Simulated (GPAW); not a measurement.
Records of electronic-structure calculations.

**Bands by layer and vacuum level of monolayer T-PtSe2, strain -1 %**

The cell holds 3 atoms: 2 Se and 1 Pt. Cell: a = 3.687 Å, b = 3.687 Å, c = 17.531 Å, α = 90.0°, β = 90.0°, γ = 120.0°. It derives from PtSe2. How the cell was made: sheets cut from a layered crystal; 1 sheet; biaxial strain (%): -1.; then relaxed. Regions: L1, 1 atom (1 Se); L2, 1 atom (1 Pt); L3, 1 atom (1 Se). Vacuum lies along c.

```xyz
3
Lattice="3.6868 0.0000 0.0000 -1.8434 3.1928 0.0000 0.0000 0.0000 17.5310" Properties=species:S:1:pos:R:3
Se    0.0000    2.1285   10.0700
Pt    0.0000    0.0000    8.7655
Se    1.8434    1.0643    7.4610
```

* method: DFT, PBEsol, PAW datasets of GPAW, plane waves, scalar-relativistic
* program: GPAW 26.7.0
* settings of one run: cutoff 420 eV, 12×12×1 k-mesh, Fermi-Dirac occupations, smearing width 0.02 eV, gpaw pw, DOS method Gaussian, spectral half width 0.2 eV, supercell matrix ([1, 0, 0], [0, 1, 0], [0, 0, 1]), primitive lattice ([3.68676, 0.0, 0.0], [-1.84338, 3.192828, 0.0], [0.0, 0.0, 17.531]) Å, weights of the smooth orbitals' Fourier coefficients, renormalised
* cost: 2 runs, 3.3 min in all on 2 MPI ranks of Intel Xeon at 2.80GHz (Skylake/Cascade Lake), shared host (the runs of this entry)
* notes: Spin–orbit coupling is left out, which matters for the heavy atoms here. The affinity uses the Kohn–Sham gap, which is too small, so the true affinity is lower and the true ionisation potential usually higher.
* ionisation potential: 5.70 eV
* electron affinity (Kohn–Sham): 4.35 eV

The valence top of monolayer T-PtSe2, strain -1 % lies 5.70 eV below the vacuum and the lowest empty level 4.35 eV. The gap on the path is indirect, from a point between K and Γ to a point between Γ and M.

### Angle-resolved view of monolayer T-PtSe2, strain +5 %

The cell holds 3 atoms: 2 Se and 1 Pt. Cell: a = 3.910 Å, b = 3.910 Å, c = 17.531 Å, α = 90.0°, β = 90.0°, γ = 120.0°. It derives from PtSe2. How the cell was made: sheets cut from a layered crystal; 1 sheet; biaxial strain (%): 5.; then relaxed. Regions: L1, 1 atom (1 Se); L2, 1 atom (1 Pt); L3, 1 atom (1 Se). Vacuum lies along c.

| Item | Value |
| --- | --- |
| method | DFT, PBEsol, PAW datasets of GPAW, plane waves, scalar-relativistic |
| program | GPAW 26.7.0 |
| settings of one run | cutoff 420 eV, 12×12×1 k-mesh, Fermi-Dirac occupations, smearing width 0.02 eV, gpaw pw, DOS method Gaussian, spectral half width 0.15 eV, supercell matrix ([1, 0, 0], [0, 1, 0], [0, 0, 1]), primitive lattice ([3.9102, 0.0, 0.0], [-1.9551, 3.386333, 0.0], [0.0, 0.0, 17.531]) Å, weights of the smooth orbitals' Fourier coefficients, renormalised |
| cost | 2 runs, 2.6 min in all on 2 MPI ranks of Intel Xeon at 2.80GHz (Skylake/Cascade Lake), shared host (the runs of this entry) |
| notes | Spin–orbit coupling is left out, which matters for the heavy atoms here. The affinity uses the Kohn–Sham gap, which is too small, so the true affinity is lower and the true ionisation potential usually higher. |
| ionisation potential | 5.57 eV |
| electron affinity (Kohn–Sham) | 4.65 eV |

The valence top of monolayer T-PtSe2, strain +5 % lies 5.57 eV below the vacuum and the lowest empty level 4.65 eV. The gap on the path is indirect, from a point between K and Γ to a point between Γ and M.

[Logs are printed without paths, hosts, clocks, repeated set-up lines and the standing remarks that a program may print on its own settings, such as how far it seeks lower states.]

[Hosts, paths, dates, database ids (printed as entryN), source tags and the programs' standing remarks are cut or masked in the printed files.]

[Maps of the electrostatic potential energy from the unnamed code leave out the sawtooth potential of an applied field or a dipole correction, so their vacuum need not be flat; work functions include it.]
